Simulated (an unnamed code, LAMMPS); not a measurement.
## Site preference of N in place of O in glassy 63SiO2-22Al2O3-15ZnO (mol %) (89 atoms)

At which site of glassy 63SiO2-22Al2O3-15ZnO (mol %) (89 atoms) does N in place of O cost least, and what about the site decides it?

Program: the unnamed code. Level of theory: Kohn-Sham DFT, revPBE, PAW (set soft_2), plane waves. Results are calculated unless marked as measured.

### Step 1. Starting point

The cell holds 89 atoms: 17 Si, 12 Al, 4 Zn and 56 O. Cell: a = 10.358 Å, b = 10.358 Å, c = 10.358 Å, α = 90.0°, β = 90.0°, γ = 90.0°. 89 atoms (17 Si, 12 Al, 4 Zn, 56 O) placed at random at 2.7 g/cm³, melted at 4000 K for 10 ps at fixed volume with the Morse and Coulomb pair potential with partial charges (Pedone, Malavasi, Menziani, Cormack and Segre, J. Phys. Chem. B 110, 11780 (2006)). Quenched from 4000 K to 300 K at 20 K/ps and fixed volume, held 10 ps at zero pressure, then minimised at fixed cell.

What the set-up can't give: The quench rate of 20 K/ps far exceeds what a furnace or splat quench reaches, so expect more defects and frozen-in strain than in a real sample. The network of bonds at the start is that of the classical potential that made the cell, and needn't be the one that DFT or experiment would give. Sampling is at Γ alone, for a cell whose shortest periodic width is 10 Å.

### Step 2. Single point at the start

The forces at the start show how far the geometry lies from a minimum of this functional.

Contents of input.yaml:

```yaml
crystal:
  lattice:
    - [10.35762, 0.0, 0.0]
    - [0.0, 10.35762, 0.0]
    - [0.0, 0.0, 10.35762]
  atoms:
    - { symbol: Si, position: [0.09202, 0.79256, 0.88016] }
    - { symbol: Si, position: [0.93826, 0.43476, 0.87249] }
    - { symbol: Si, position: [0.38687, 0.87363, 0.40359] }
    - { symbol: Si, position: [0.87759, 0.63336, 0.38538] }
    - { symbol: Si, position: [0.82885, 0.76808, 0.9791] }
    - { symbol: Si, position: [0.37844, 0.1729, 0.3141] }
    - { symbol: Si, position: [0.28475, 0.87445, 0.66746] }
    - { symbol: Si, position: [0.75013, 0.00151, 0.16585] }
    - { symbol: Si, position: [0.39742, 0.5829, 0.65716] }
    - { symbol: Si, position: [0.70161, 0.40821, 0.02692] }
    - { symbol: Si, position: [0.29108, 0.55243, 0.92258] }
    - { symbol: Si, position: [0.88784, 0.25726, 0.21962] }
    - { symbol: Si, position: [0.03554, 0.14846, 0.83656] }
    - { symbol: Si, position: [0.61803, 0.62025, 0.22936] }
    - { symbol: Si, position: [0.5064, 0.9936, 0.82494] }
    - { symbol: Si, position: [0.5103, 0.17477, 0.05782] }
    - { symbol: Si, position: [0.49871, 0.42668, 0.42766] }
    - { symbol: Al, position: [0.13314, 0.33967, 0.35576] }
    - { symbol: Al, position: [0.71946, 0.24667, 0.49186] }
    - { symbol: Al, position: [0.00791, 0.57926, 0.1402] }
    - { symbol: Al, position: [0.90097, 0.92922, 0.42965] }
    - { symbol: Al, position: [0.456, 0.78918, 0.0513] }
    - { symbol: Al, position: [0.02452, 0.50812, 0.57924] }
    - { symbol: Al, position: [0.21283, 0.61866, 0.34944] }
    - { symbol: Al, position: [0.99481, 0.20094, 0.56716] }
    - { symbol: Al, position: [0.56204, 0.68581, 0.85684] }
    - { symbol: Al, position: [0.65417, 0.95477, 0.46372] }
    - { symbol: Al, position: [0.79406, 0.0433, 0.70163] }
    - { symbol: Al, position: [0.17823, 0.83006, 0.15681] }
    - { symbol: Zn, position: [0.19698, 0.27953, 0.07422] }
    - { symbol: Zn, position: [0.16278, 0.02902, 0.41348] }
    - { symbol: Zn, position: [0.71305, 0.52441, 0.63489] }
    - { symbol: Zn, position: [0.04447, 0.0345, 0.10259] }
    - { symbol: O, position: [0.09609, 0.16072, 0.69505] }
    - { symbol: O, position: [0.55221, 0.60137, 0.7139] }
    - { symbol: O, position: [0.96365, 0.28423, 0.86146] }
    - { symbol: O, position: [0.0011, 0.48717, 0.00172] }
    - { symbol: O, position: [0.32708, 0.86114, 0.10048] }
    - { symbol: O, position: [0.88858, 0.68917, 0.09591] }
    - { symbol: O, position: [0.94222, 0.76291, 0.8677] }
    - { symbol: O, position: [0.18568, 0.66894, 0.9139] }
    - { symbol: O, position: [0.23194, 0.45867, 0.31296] }
    - { symbol: O, position: [0.1167, 0.94959, 0.25364] }
    - { symbol: O, position: [0.51007, 0.85095, 0.89787] }
    - { symbol: O, position: [0.7823, 0.90215, 0.05337] }
    - { symbol: O, position: [0.39709, 0.01859, 0.33784] }
    - { symbol: O, position: [0.5855, 0.30444, 0.0177] }
    - { symbol: O, position: [0.63554, 0.39451, 0.51261] }
    - { symbol: O, position: [0.75601, 0.95328, 0.31576] }
    - { symbol: O, position: [0.352, 0.73094, 0.65968] }
    - { symbol: O, position: [0.04082, 0.28217, 0.22138] }
    - { symbol: O, position: [0.6206, 0.08367, 0.13586] }
    - { symbol: O, position: [0.04613, 0.3482, 0.5029] }
    - { symbol: O, position: [0.65544, 0.52907, 0.10748] }
    - { symbol: O, position: [0.73559, 0.64656, 0.32581] }
    - { symbol: O, position: [0.42872, 0.63508, 0.95897] }
    - { symbol: O, position: [0.4729, 0.09596, 0.93414] }
    - { symbol: O, position: [0.86587, 0.56547, 0.52734] }
    - { symbol: O, position: [0.93711, 0.77424, 0.3993] }
    - { symbol: O, position: [0.87454, 0.10413, 0.16492] }
    - { symbol: O, position: [0.81679, 0.26016, 0.35493] }
    - { symbol: O, position: [0.5278, 0.52655, 0.31556] }
    - { symbol: O, position: [0.99001, 0.06439, 0.46689] }
    - { symbol: O, position: [0.46143, 0.28801, 0.37277] }
    - { symbol: O, position: [0.23431, 0.1983, 0.36913] }
    - { symbol: O, position: [0.64338, 0.02371, 0.76626] }
    - { symbol: O, position: [0.70964, 0.70745, 0.90929] }
    - { symbol: O, position: [0.27104, 0.91586, 0.51865] }
    - { symbol: O, position: [0.39158, 0.97033, 0.72579] }
    - { symbol: O, position: [0.11966, 0.13987, 0.96618] }
    - { symbol: O, position: [0.5598, 0.74926, 0.17023] }
    - { symbol: O, position: [0.91981, 0.04514, 0.81388] }
    - { symbol: O, position: [0.08745, 0.87281, 0.01318] }
    - { symbol: O, position: [0.80765, 0.3375, 0.11816] }
    - { symbol: O, position: [0.32176, 0.51571, 0.77192] }
    - { symbol: O, position: [0.39015, 0.19435, 0.15731] }
    - { symbol: O, position: [0.1351, 0.60223, 0.50191] }
    - { symbol: O, position: [0.13893, 0.67263, 0.19433] }
    - { symbol: O, position: [0.32155, 0.74979, 0.34952] }
    - { symbol: O, position: [0.52611, 0.85454, 0.46272] }
    - { symbol: O, position: [0.41078, 0.49991, 0.5319] }
    - { symbol: O, position: [0.99056, 0.49281, 0.7411] }
    - { symbol: O, position: [0.27057, 0.43296, 0.00541] }
    - { symbol: O, position: [0.62633, 0.11245, 0.48394] }
    - { symbol: O, position: [0.79177, 0.93443, 0.56573] }
    - { symbol: O, position: [0.95589, 0.5329, 0.2959] }
    - { symbol: O, position: [0.83034, 0.20146, 0.61756] }
    - { symbol: O, position: [0.77664, 0.4422, 0.89277] }
    - { symbol: O, position: [0.16289, 0.86094, 0.75996] }
kpoints:
  mp_grid: { grid: [1, 1, 1] }
hamiltonian:
  xc: revpbe
scf:
  occupations: { method: fixed }
output:
  forces: true
```

Run with:

```console
$ dft run input.yaml --threads 4 --pin off --max-ram 8192MiB --backend cpu --events-out ev --progress --plain --runs-dir out
```

Numbers of over 12 decimals in the logs are rounded to 6 here.

What it wrote:

```text
Engine: dft, aarch64-unknown-linux-gnu
Pseudopotentials: kind: paw
Pseudopotential: Si, paw, valence charge 4, recommended cutoff 420 eV (normal), Si.paw
Pseudopotential: Al, paw, valence charge 3, recommended cutoff 420 eV (normal), Al.paw
Pseudopotential: Zn, paw, valence charge 12, recommended cutoff 420 eV (normal), Zn.paw
Pseudopotential: O, paw, valence charge 6, recommended cutoff 420 eV (normal), O.paw
[... 5 lines on functional and potentials left out ...]
Crystal: 89 atoms, lattice volume = 1111.168 Å³
Basis set: ecut = 420 eV, 21823 PW (Γ), exchange–correlation on 144×144×144 points (8 copies of the dense FFT grid, shifted against one another)
Bands: 333, of which v1, the nominal top of the filled ones, is band 244 counted from 1 (243 counted from 0)
Symmetry: 1 space group operations
Space group: P1 (ITA 1), of the structure as read, at distance tolerance 1.0e-4 Å
k-points: 1
[... 13 lines on functional and potentials left out ...]
Initial density: superposition of atomic densities (neutral atoms: chi_scale 0, normalization atom), corrected by the library's trained network
Initial wavefunctions: pseudopotential atomic-orbital guess
Functional: x = revpbe(κ = 1.245, μ = 0.219515), c = pbe(β = 0.066725)
SCF iter   1: F=—  HF=-62547.398312 eV  |F-HF|=—  |Δ(HF+E_count)|=         —  Δρ=4.01e-3  dr2=2.03e-1  ethr=1.77e-3  ⟨swp⟩=6.0  Hψ=1268  notcnv=0  defer=87
preconditioner: auto → Resta (q_TF=auto, 2.379 Å⁻¹)  ε∞=3.4  [insulator: Δε(μ)=2.871 eV  Ē_g=16.049 eV  n_scr=250 (ndim 8)  ℏωp=24.6 eV  f_vac=0.121  ε∞_Penn≈3.4]
SCF iter   2: F=—  HF=-62547.342030 eV  |F-HF|=—  |Δ(HF+E_count)|=   5.63e-2  Δρ=1.93e-3  dr2=3.72e-2  ethr=4.16e-5  ⟨swp⟩=2.0  Hψ=532  notcnv=0  defer=87
SCF iter   3: F=—  HF=-62547.344293 eV  |F-HF|=—  |Δ(HF+E_count)|=   2.26e-3  Δρ=8.78e-4  dr2=1.07e-2  ethr=7.62e-6  ⟨swp⟩=3.0  Hψ=442  notcnv=0  defer=72
automatic band count: iteration 3 solves 318 bands in place of 333: the levels show a gap, and the empty bands left out lie too high to hold charge; the band table lists the bands solved (type scf.n_extra_bands for more)
SCF iter   4: F=—  HF=-62547.344889 eV  |F-HF|=—  |Δ(HF+E_count)|=   5.96e-4  Δρ=3.65e-4  dr2=1.18e-3  ethr=2.20e-6  ⟨swp⟩=2.0  Hψ=441  notcnv=0  defer=72
SCF iter   5: F=—  HF=-62547.344835 eV  |F-HF|=—  |Δ(HF+E_count)|=   5.39e-5  Δρ=1.37e-4  dr2=2.36e-4  ethr=2.43e-7  ⟨swp⟩=2.0  Hψ=428  notcnv=0  defer=72
SCF iter   6: F=—  HF=-62547.345065 eV  |F-HF|=—  |Δ(HF+E_count)|=   2.30e-4  Δρ=7.81e-5  dr2=5.65e-5  ethr=4.84e-8  ⟨swp⟩=2.0  Hψ=446  notcnv=0  defer=72
SCF iter   7: F=—  HF=-62547.346045 eV  |F-HF|=—  |Δ(HF+E_count)|=   9.81e-4  Δρ=2.00e-5  dr2=5.34e-6  ethr=1.16e-8  ⟨swp⟩=2.0  Hψ=513  notcnv=0  defer=69
SCF iter   8: F=—  HF=-62547.346052 eV  |F-HF|=—  |Δ(HF+E_count)|=   6.80e-6  Δρ=9.16e-6  dr2=1.03e-6  ethr=1.09e-9  ⟨swp⟩=2.0  Hψ=445  notcnv=0  defer=70
SCF iter   9: F=—  HF=-62547.346053 eV  |F-HF|=—  |Δ(HF+E_count)|=   7.59e-7  Δρ=6.33e-6  dr2=3.25e-7  ethr=2.11e-10  ⟨swp⟩=2.0  Hψ=494  notcnv=0  defer=70
SCF iter  10: F=-62547.346053 eV  HF=-62547.346053 eV  |F-HF|=4.71e-9  |Δ(HF+E_count)|=   2.73e-8  Δρ=1.50e-6  dr2=2.52e-8  ethr=2.05e-11  ⟨swp⟩=3.0  Hψ=1093  notcnv=0
SCF 1 converged in 10 iterations: F = -62547.346053 eV  dr2 = 2.52e-8
  greatest PAW one-centre occupation: 0.990 electrons in one spin orbital (limit 2), on the Zn atom at site 29 (counted from 0), in its partial waves of l = 2
SCF converged after 10 iterations
Free energy (F): -62547.346053 eV
Harris-Foulkes:  -62547.346053 eV  (|F-HF|=4.71e-9)
Internal energy: -62547.346053 eV  (E = F + TS)
E sigma→0 (E₀):  -62547.346053 eV
Fermi energy:    4.368755 eV
--- Per-component energies (eV) ---
  E_band       = -1503.536319
  E_kinetic    = 11641.989882
  E_local      = -38300.852136  (includes V_loc(G=0)·N_el)
  E_nonlocal   = 5667.203940
  E_hartree    = 14968.883364
  E_xc         = -6168.564420
  E_vxc        = -6697.065113  (∫ρ·V_xc dr)
  E_paw        = -30703.873372  (= ΣΔE_a)
  E_vpaw       = -3752.721093  (= ΣTr[D̂ρ^β])
  E_aug_tail   = 0.141187  (compensation charges beyond the density's cutoff)
  E_ewald      = -19650.685618
  E_core_change = -1.588880  (= ΣΔE_core)
  E_smearing   = -0.000000  (= −TS)
  E_closure    = -0.000000  (closes the sum)
  Σ components = -62547.346053   (vs F -62547.346053, Δ=0.00e0)
--- Forces (eV/Å), atoms counted from 1 ---
  atom   1  Si     0.92421360    -0.80298593     1.30819954
  atom   2  Si    -0.00718628    -0.64097353     0.89741365
  atom   3  Si     0.19144593     1.10269316     0.87248311
  atom   4  Si     0.08583346    -0.01927500    -1.18802529
  atom   5  Si     1.68570111    -0.18895437     1.59270191
  atom   6  Si    -0.10959207    -0.85708189     0.47791460
  atom   7  Si     1.14490454    -1.48750674     1.07391391
  atom   8  Si    -0.01505892     0.76406465    -0.18967125
  atom   9  Si     0.36336109     1.24858333     1.62048723
  atom  10  Si     1.27782913    -0.82534052     1.10966593
  atom  11  Si     0.55584560     2.41840655    -1.42315433
  atom  12  Si    -1.76549201    -0.59149746     0.37736543
  atom  13  Si    -1.81123040     0.77834958    -1.32949398
  atom  14  Si     0.83665830    -0.61685712    -0.29451761
[...]
atom  88  O     -0.93024435     0.33853004    -1.16582844
  atom  89  O     -0.87828348     0.94793889    -0.87205957
  max |Σ_I F_I| component: 7.36e-5 eV/Å
```

Run time: 10 s. Hardware: 4 threads of Arm Neoverse V2, shared host; peak memory 1.3 GiB; 37 s of CPU time.

Reading the cycles: dr2 is the Hartree energy of the density residual (eV), the measure of convergence; HF is the Harris–Foulkes estimate of the energy, which meets the free energy F at convergence.

The r.m.s. force at the start is 0.80 eV/Å.

### Step 3. Relaxation

The atoms are relaxed in the fixed cell, aiming at the force tolerance of the input.

Contents of input.yaml:

```yaml
crystal:
  lattice:
    - [10.35762, 0.0, 0.0]
    - [0.0, 10.35762, 0.0]
    - [0.0, 0.0, 10.35762]
  atoms:
    [... the 89 atom lines of step 2 ...]
kpoints:
  mp_grid: { grid: [1, 1, 1] }
hamiltonian:
  xc: revpbe
scf:
  occupations: { method: fixed }
output:
  forces: true
relax:
  f_tol: 0.05
  max_steps: 120
```

What it wrote:

```text
[...]
Crystal: 89 atoms, lattice volume = 1111.168 Å³
Basis set: ecut = 420 eV, 21823 PW (Γ), exchange–correlation on 144×144×144 points (8 copies of the dense FFT grid, shifted against one another)
Bands: 333, of which v1, the nominal top of the filled ones, is band 244 counted from 1 (243 counted from 0)
Symmetry: 1 space group operations
[...]
k-points: 1
[...]
SCF iter   1: F=—  HF=-62547.398312 eV  |F-HF|=—  |Δ(HF+E_count)|=         —  Δρ=4.01e-3  dr2=2.03e-1  ethr=1.77e-3  ⟨swp⟩=6.0  Hψ=1268  notcnv=0  defer=87
[...]
SCF iter   7: F=-62547.346050 eV  HF=-62547.346045 eV  |F-HF|=5.00e-6  |Δ(HF+E_count)|=   1.12e-5  Δρ=1.92e-5  dr2=5.24e-6  ethr=1.16e-8  ⟨swp⟩=4.0  Hψ=938  notcnv=0
SCF 1 converged in 7 iterations: F = -62547.346050 eV  dr2 = 5.24e-6
[...]
relax step   1: F+E_penalty+E_count = -62547.34605046 eV  Δ(F+E_penalty+E_count) = +0.000e0 eV  max|allowed force component| = 3.046e0 eV/Å  Δτ_max = 0.0000 Å  (7 SCF iters, dr2 threshold 6.25e-5 eV, accepted)
[... from here on, the SCF cycles and remarks between the steps are left out ...]
relax step   2: F+E_penalty+E_count = -62548.94406485 eV  Δ(F+E_penalty+E_count) = -1.598e0 eV  max|allowed force component| = 2.136e0 eV/Å  Δτ_max = 0.0776 Å  (6 SCF iters, dr2 threshold 1.00e-4 eV, accepted)
relax step   3: F+E_penalty+E_count = -62550.59446074 eV  Δ(F+E_penalty+E_count) = -1.650e0 eV  max|allowed force component| = 3.957e-1 eV/Å  Δτ_max = 0.1959 Å  (7 SCF iters, dr2 threshold 1.00e-4 eV, accepted)
relax step   4: F+E_penalty+E_count = -62550.84124855 eV  Δ(F+E_penalty+E_count) = -2.468e-1 eV  max|allowed force component| = 4.580e-1 eV/Å  Δτ_max = 0.1467 Å  (7 SCF iters, dr2 threshold 9.79e-6 eV, accepted)
relax step   5: F+E_penalty+E_count = -62551.03269761 eV  Δ(F+E_penalty+E_count) = -1.914e-1 eV  max|allowed force component| = 4.476e-1 eV/Å  Δτ_max = 0.1974 Å  (7 SCF iters, dr2 threshold 1.31e-5 eV, accepted)
relax step   6: F+E_penalty+E_count = -62551.13053741 eV  Δ(F+E_penalty+E_count) = -9.784e-2 eV  max|allowed force component| = 2.788e-1 eV/Å  Δτ_max = 0.1948 Å  (7 SCF iters, dr2 threshold 1.00e-4 eV, accepted)
relax step   7: F+E_penalty+E_count = -62551.15251945 eV  Δ(F+E_penalty+E_count) = -2.198e-2 eV  max|allowed force component| = 4.004e-1 eV/Å  Δτ_max = 0.2000 Å  (8 SCF iters, dr2 threshold 3.02e-5 eV, accepted)
relax step   8: F+E_penalty+E_count = -62551.20961704 eV  Δ(F+E_penalty+E_count) = -5.710e-2 eV  max|allowed force component| = 2.978e-1 eV/Å  Δτ_max = 0.0805 Å  (6 SCF iters, dr2 threshold 6.22e-5 eV, accepted)
relax step   9: F+E_penalty+E_count = -62551.17160871 eV  Δ(F+E_penalty+E_count) = +3.801e-2 eV  max|allowed force component| = 3.011e-1 eV/Å  Δτ_max = 0.2000 Å  (8 SCF iters, dr2 threshold 4.91e-5 eV, rejected (line search))
relax step  10: F+E_penalty+E_count = -62551.23423300 eV  Δ(F+E_penalty+E_count) = -2.462e-2 eV  max|allowed force component| = 1.292e-1 eV/Å  Δτ_max = 0.0768 Å  (11 SCF iters, accepted)
relax step  11: F+E_penalty+E_count = -62551.24082447 eV  Δ(F+E_penalty+E_count) = -6.591e-3 eV  max|allowed force component| = 9.130e-2 eV/Å  Δτ_max = 0.0259 Å  (6 SCF iters, dr2 threshold 3.15e-6 eV, accepted)
relax step  12: F+E_penalty+E_count = -62551.24187290 eV  Δ(F+E_penalty+E_count) = -1.048e-3 eV  max|allowed force component| = 4.635e-2 eV/Å  Δτ_max = 0.0193 Å  (8 SCF iters, accepted)
SCF converged after 8 iterations
Free energy (F): -62551.241873 eV
[...]
Internal energy: -62551.241873 eV  (E = F + TS)
E sigma→0 (E₀):  -62551.241873 eV
Fermi energy:    4.311806 eV
[...]
Σ components = -62551.241873   (vs F -62551.241873, Δ=0.00e0)
--- Forces (eV/Å), atoms counted from 1 ---
  atom   1  Si    -0.02104521     0.00476962    -0.02027208
  atom   2  Si     0.00083632    -0.00003016     0.00205257
  atom   3  Si    -0.00395783    -0.00332966     0.00171831
  atom   4  Si     0.01148170     0.00124386    -0.00752117
[...]
atom  89  O     -0.00567101     0.00088388     0.01242328
  max |Σ_I F_I| component: 1.02e-4 eV/Å
--- Relaxed structure (12 steps of the walk, 11 accepted, 0 SCFs on fresh bases) ---
  F+E_penalty+E_count = -62551.24187290 eV   max|allowed force component| = 4.635e-2 eV/Å
  atoms:
    - { symbol: Si, position: [0.103254, 0.792979, 0.884726] }
    - { symbol: Si, position: [0.927255, 0.423405, 0.876896] }
    - { symbol: Si, position: [0.385432, 0.874553, 0.408566] }
    - { symbol: Si, position: [0.876659, 0.630863, 0.383605] }
[...]
- { symbol: O, position: [0.168555, 0.873389, 0.763736] }
```

Run time: 92 s. Hardware: 4 threads; peak memory 1.3 GiB; 5.8 min of CPU time.

The relaxation converged after 12 steps, 3.90 eV below its start, with a largest force component of 0.046 eV/Å.

(Part 1 of 3 ends here.)

[Logs are printed without paths, hosts, clocks, repeated set-up lines and the standing remarks that a program may print on its own settings, such as how far it seeks lower states.]

[Hosts, paths, dates, database ids (printed as entryN), source tags and the programs' standing remarks are cut or masked in the printed files.]
